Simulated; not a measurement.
# TiFe (Pm-3m): phonon inputs changed, part 2 of 2

Wanted: the effect of changed and faulty phonon settings on TiFe (Pm-3m).

DFT PBEsol, scalar-relativistic, plane waves, PAW.

So far, highest frequency on the path or at a solved wavevector (cm⁻¹): step 3 (phonons on a q mesh) 393.

### Step 6. Test: a typed displacement of 0.0005 Å

The change under test: a typed displacement of 0.0005 Å. A short step drowns in force noise and a long one picks up anharmonic terms. Against the base run the input also has finite displacements, to which this key belongs, in place of linear response, in a 2×2×2 supercell.

input.yaml reads:

```yaml
crystal:
  lattice:
    - [2.9160918122, 0.0, 0.0]
    - [0.0, 2.9160918122, 0.0]
    - [0.0, 0.0, 2.9160918122]
  atoms:
    - { symbol: Ti, position: [0.5, 0.5, 0.5] }
    - { symbol: Fe, position: [0.0, 0.0, 0.0] }
kpoints:
  mp_grid: { grid: [16, 16, 16] }
hamiltonian:
  xc: pbesol
scf:
  occupations: { method: methfessel_paxton, width: 0.15 }
output:
  eigenvalues: true
phonons:
  method: fd
  supercell: [2, 2, 2]
  temperatures: { t_max: 1000, t_step: 50 }
  qpath:
    path:
      - [[0.0, 0.0, 0.0], [0.0, 0.5, 0.0], [0.5, 0.5, 0.0], [0.0, 0.0, 0.0], [0.5, 0.5, 0.5], [0.0, 0.5, 0.0]]
      - [[0.5, 0.5, 0.5], [0.5, 0.5, 0.0]]
    npoints: 10
  amplitude: 0.0005
```

Command:

```bash
$ dft run input.yaml --threads 4 --pin off --max-ram 7168MiB --backend cpu --events-out ev --progress --plain --runs-dir out
```

Numbers of over 12 decimals in the logs are rounded to 6 here.

Log:

```text
Engine: dft, aarch64-unknown-linux-gnu
Pseudopotentials: kind: paw
Pseudopotential: Ti, paw, valence charge 12, recommended cutoff 420 eV (normal), Ti.paw
Pseudopotential: Fe, paw, valence charge 16, recommended cutoff 420 eV (normal), Fe.paw
Functional definition: PBEsol
  exchange = pbesol_x
  correlation = pbesol_c
Crystal: 16 atoms, lattice volume = 198.378 Å³
Basis set: ecut = 420 eV, 3887 PW (Γ), exchange–correlation on 80×80×80 points (8 copies of the dense FFT grid, shifted against one another)
Bands: 144, of which v1, the nominal top of the filled ones, is band 112 counted from 1 (111 counted from 0)
Symmetry: 384 space group operations
k-points: 35 of 512
Non-local potential: Ti, projectors of the file, l = 0: 3, l = 1: 2, l = 2: 3, l = 3: 1
Non-local potential: Fe, projectors of the file, l = 0: 3, l = 1: 2, l = 2: 3, l = 3: 1
PAW form: soft (Blöchl's): semilocal exchange-correlation on the pseudo side does not see the compensation charge
PAW frozen core: Ti, regenerated for the run's functional, and the local potential with it (the file was generated under x = pbe(κ = 0.804, μ = 0.219515), c = pbe(β = 0.066725))
PAW frozen core: Fe, regenerated for the run's functional, and the local potential with it (the file was generated under x = pbe(κ = 0.804, μ = 0.219515), c = pbe(β = 0.066725))
PAW one-centre angular grid: Ti, 590 points (default); XC on 64 Gauss nodes
PAW one-centre angular grid: Fe, 590 points (default); XC on 64 Gauss nodes
Initial density: handed on by an earlier stage of this run
Initial wavefunctions: those handed on with the density
Functional: x = pbesol(κ = 0.804, μ = 0.123457), c = pbesol(β = 0.046)
SCF iter   1: F=—  HF=-55389.578057 eV  |F-HF|=—  |Δ(HF+E_count)|=         —  Δρ=7.69e-9  dr2=1.46e-13  ethr=1.00e-12  ⟨swp⟩=3.0  Hψ=12702  notcnv=0
preconditioner: auto → Kerker (q_TF=auto, 2.784 Å⁻¹)  [metal: Δε(μ)=0.063 eV  Ē_g=3.871 eV  σ=0.150 eV  W_gap=0.33  n_scr=80 (ndim 8)  ℏωp=25.8 eV  f_vac=0.000  D(μ)=3.73/eV (n_scr^D=18)]
SCF iter   2: F=-55389.578057 eV  HF=-55389.578057 eV  |F-HF|=0.00e0  |Δ(HF+E_count)|=  2.91e-11  S|Δr|=    0.00e0  Δρ=4.03e-9  dr2=4.11e-14  ethr=1.00e-12  ⟨swp⟩=3.5  Hψ=12925  notcnv=0
SCF 1 converged in 2 iterations: F = -55389.578057 eV  dr2 = 4.11e-14
[...]
Bands: 18, of which v1, the nominal top of the filled ones, is band 14 counted from 1 (13 counted from 0)
Symmetry: 48 space group operations
k-points: 165 of 4096
[...]
SCF 2 converged in 2 iterations: F = -6923.697257 eV  dr2 = 5.10e-11
[...]
phonons: the bands overlap, so this run is a metal and interpolates without the dipole-dipole term. If the crystal is really an insulator or semiconductor, its LO-TO splitting is missing
Symmetry: 6 space group operations
k-points: 65 of 512 (time reversal used)
[...]
SCF 3 converged in 8 iterations: F = -55389.578055 eV  dr2 = 4.86e-14
[...]
```

Elapsed: 85 s, on 4 threads of Arm Neoverse V1, shared host; peak memory 2 GiB.

The run was cut off at its time limit.

The program's message: “Warning: RAYON”

### Step 7. Test: SCF threshold 1e-07 eV

The change under test: SCF threshold 1e-07 eV. Left out, the threshold of a response run is 1e-10 eV or tighter, since second derivatives need a tighter ground state than energies do; the typed value is looser. Against the base run the input also has a 2×2×2 q mesh.

input.yaml, as its differences from that of step 6:

```diff
@@ -14,2 +14,3 @@
   occupations: { method: methfessel_paxton, width: 0.15 }
+  convergence: { dr2_threshold: 1.0e-07 }
 output:
@@ -17,4 +18,4 @@
 phonons:
-  method: fd
-  supercell: [2, 2, 2]
+  method: dfpt
+  qmesh: [2, 2, 2]
   temperatures: { t_max: 1000, t_step: 50 }
@@ -25,2 +26 @@
     npoints: 10
-  amplitude: 0.0005
```

Log:

```text
Engine: dft, aarch64-unknown-linux-gnu
Pseudopotentials: kind: paw
Pseudopotential: Ti, paw, valence charge 12, recommended cutoff 420 eV (normal), Ti.paw
Pseudopotential: Fe, paw, valence charge 16, recommended cutoff 420 eV (normal), Fe.paw
Functional definition: PBEsol
  exchange = pbesol_x
  correlation = pbesol_c
Crystal: 2 atoms, lattice volume = 24.797 Å³
Basis set: ecut = 420 eV, 461 PW (Γ), exchange–correlation on 40×40×40 points (8 copies of the dense FFT grid, shifted against one another)
Bands: 18, of which v1, the nominal top of the filled ones, is band 14 counted from 1 (13 counted from 0)
Symmetry: 48 space group operations
k-points: 165 of 4096
Non-local potential: Ti, projectors of the file, l = 0: 3, l = 1: 2, l = 2: 3, l = 3: 1
Non-local potential: Fe, projectors of the file, l = 0: 3, l = 1: 2, l = 2: 3, l = 3: 1
PAW form: soft (Blöchl's): semilocal exchange-correlation on the pseudo side does not see the compensation charge
PAW frozen core: Ti, regenerated for the run's functional, and the local potential with it (the file was generated under x = pbe(κ = 0.804, μ = 0.219515), c = pbe(β = 0.066725))
PAW frozen core: Fe, regenerated for the run's functional, and the local potential with it (the file was generated under x = pbe(κ = 0.804, μ = 0.219515), c = pbe(β = 0.066725))
PAW one-centre angular grid: Ti, 590 points (default); XC on 64 Gauss nodes
PAW one-centre angular grid: Fe, 590 points (default); XC on 64 Gauss nodes
Initial density: superposition of atomic densities (neutral atoms: chi_scale 0, normalization atom), corrected by the library's trained network
Initial wavefunctions: pseudopotential atomic-orbital guess
Functional: x = pbesol(κ = 0.804, μ = 0.123457), c = pbesol(β = 0.046)
SCF iter   1: F=—  HF=-6923.705639 eV  |F-HF|=—  |Δ(HF+E_count)|=         —  Δρ=2.19e-2  dr2=9.57e-2  ethr=1.77e-3  ⟨swp⟩=3.6  Hψ=10770  notcnv=0
preconditioner: auto → none  [metal: Δε(μ)=0.004 eV  Ē_g=3.908 eV  σ=0.150 eV  W_gap=0.02  n_scr=6 (ndim 8)  ℏωp=25.8 eV  f_vac=0.000  D(μ)=0.42/eV (n_scr^D=0)  sad-step TF]
SCF iter   2: F=—  HF=-6923.698273 eV  |F-HF|=—  |Δ(HF+E_count)|=   7.37e-3  S|Δr|=    0.00e0  Δρ=8.37e-3  dr2=1.60e-2  ethr=3.42e-4  ⟨swp⟩=2.0  Hψ=4838  notcnv=0
SCF iter   3: F=—  HF=-6923.697286 eV  |F-HF|=—  |Δ(HF+E_count)|=   9.87e-4  S|Δr|=    0.00e0  Δρ=1.53e-3  dr2=4.93e-4  ethr=5.72e-5  ⟨swp⟩=1.0  Hψ=2970  notcnv=0
SCF iter   4: F=—  HF=-6923.697258 eV  |F-HF|=—  |Δ(HF+E_count)|=   2.85e-5  S|Δr|=    0.00e0  Δρ=2.69e-4  dr2=9.82e-6  ethr=1.76e-6  ⟨swp⟩=2.1  Hψ=3391  notcnv=0
SCF iter   5: F=—  HF=-6923.697257 eV  |F-HF|=—  |Δ(HF+E_count)|=   4.54e-7  S|Δr|=    0.00e0  Δρ=2.36e-5  dr2=1.05e-7  ethr=3.51e-8  ⟨swp⟩=2.0  Hψ=3831  notcnv=0
SCF iter   6: F=-6923.697257 eV  HF=-6923.697257 eV  |F-HF|=8.86e-10  |Δ(HF+E_count)|=   1.48e-8  S|Δr|=    0.00e0  Δρ=2.59e-6  dr2=7.14e-10  ethr=3.57e-10  ⟨swp⟩=7.4  Hψ=17695  notcnv=0
SCF 1 converged in 6 iterations: F = -6923.697257 eV  dr2 = 7.14e-10
[...]
SCF 2 converged in 2 iterations: F = -6923.697257 eV  dr2 = 1.50e-10
phonons: the bands overlap, so this run is a metal and interpolates without the dipole-dipole term. If the crystal is really an insulator or semiconductor, its LO-TO splitting is missing
NSCF: frozen V_eff on 165 k-points
NSCF: frozen V_eff on 405 k-points
DFPT response loops at q = (0, 0, 0) (fractional): preconditioner auto → Kerker (q_TF=auto, 2.784 Å⁻¹) (partly filled bands, converged f_vac=0.000); β = 1.00, the filter's whole step (`scf.mixing.beta` (0.50) is not read by the response loops under this deck's `scf.mixing.preconditioner`; to damp them name `kerker` or `kerker_dos`, under which they read `scf.mixing.beta`, and type it under 1.00, their step now; both keys bind the ground state too); Broyden in place of MSR1
NSCF: frozen V_eff on 1458 k-points
DFPT response loops at q = (0, 0, -0.5) (fractional): mixed as the last ones told, above
NSCF: frozen V_eff on 1458 k-points
DFPT response loops at q = (0, -0.5, -0.5) (fractional): mixed as the last ones told, above
```

It took 67 s on 4 threads; peak memory 1.3 GiB.

The run was cut off at the time limit after its SCF cycle had converged; no result of it is taken.

The program's message: “Warning: RAYON”

### Step 8. Results

```yaml
highest_optical_mode_at_the_zone_centre_no_lo_to_term_base: 252 cm⁻¹
lowest_optical_zone_centre_mode_base: 252 cm⁻¹
```

In words: With a key typed from memory the run was refused at the start: a misspelt key. With a typed displacement of 0.01 Å the run was stopped at its time limit after 85 s, which says nothing on the setting. With a typed displacement of 0.0005 Å the run was stopped at its time limit after 85 s, which says nothing on the setting. With SCF threshold 1e-07 eV the run was stopped at its time limit after 67 s, which says nothing on the setting. With no gap, or one that is small against the smearing, the frequencies hang on the k mesh and the smearing, most of all near Kohn anomalies. The phonon runs are without spin polarisation, although Fe often carries a moment. These are harmonic frequencies at zero temperature: anharmonic shifts, linewidths and thermal expansion are left out.

[Logs are printed without paths, hosts, clocks, repeated set-up lines and the standing remarks that a program may print on its own settings, such as how far it seeks lower states.]

[Hosts, paths, dates, database ids (printed as entryN), source tags and the programs' standing remarks are cut or masked in the printed files.]
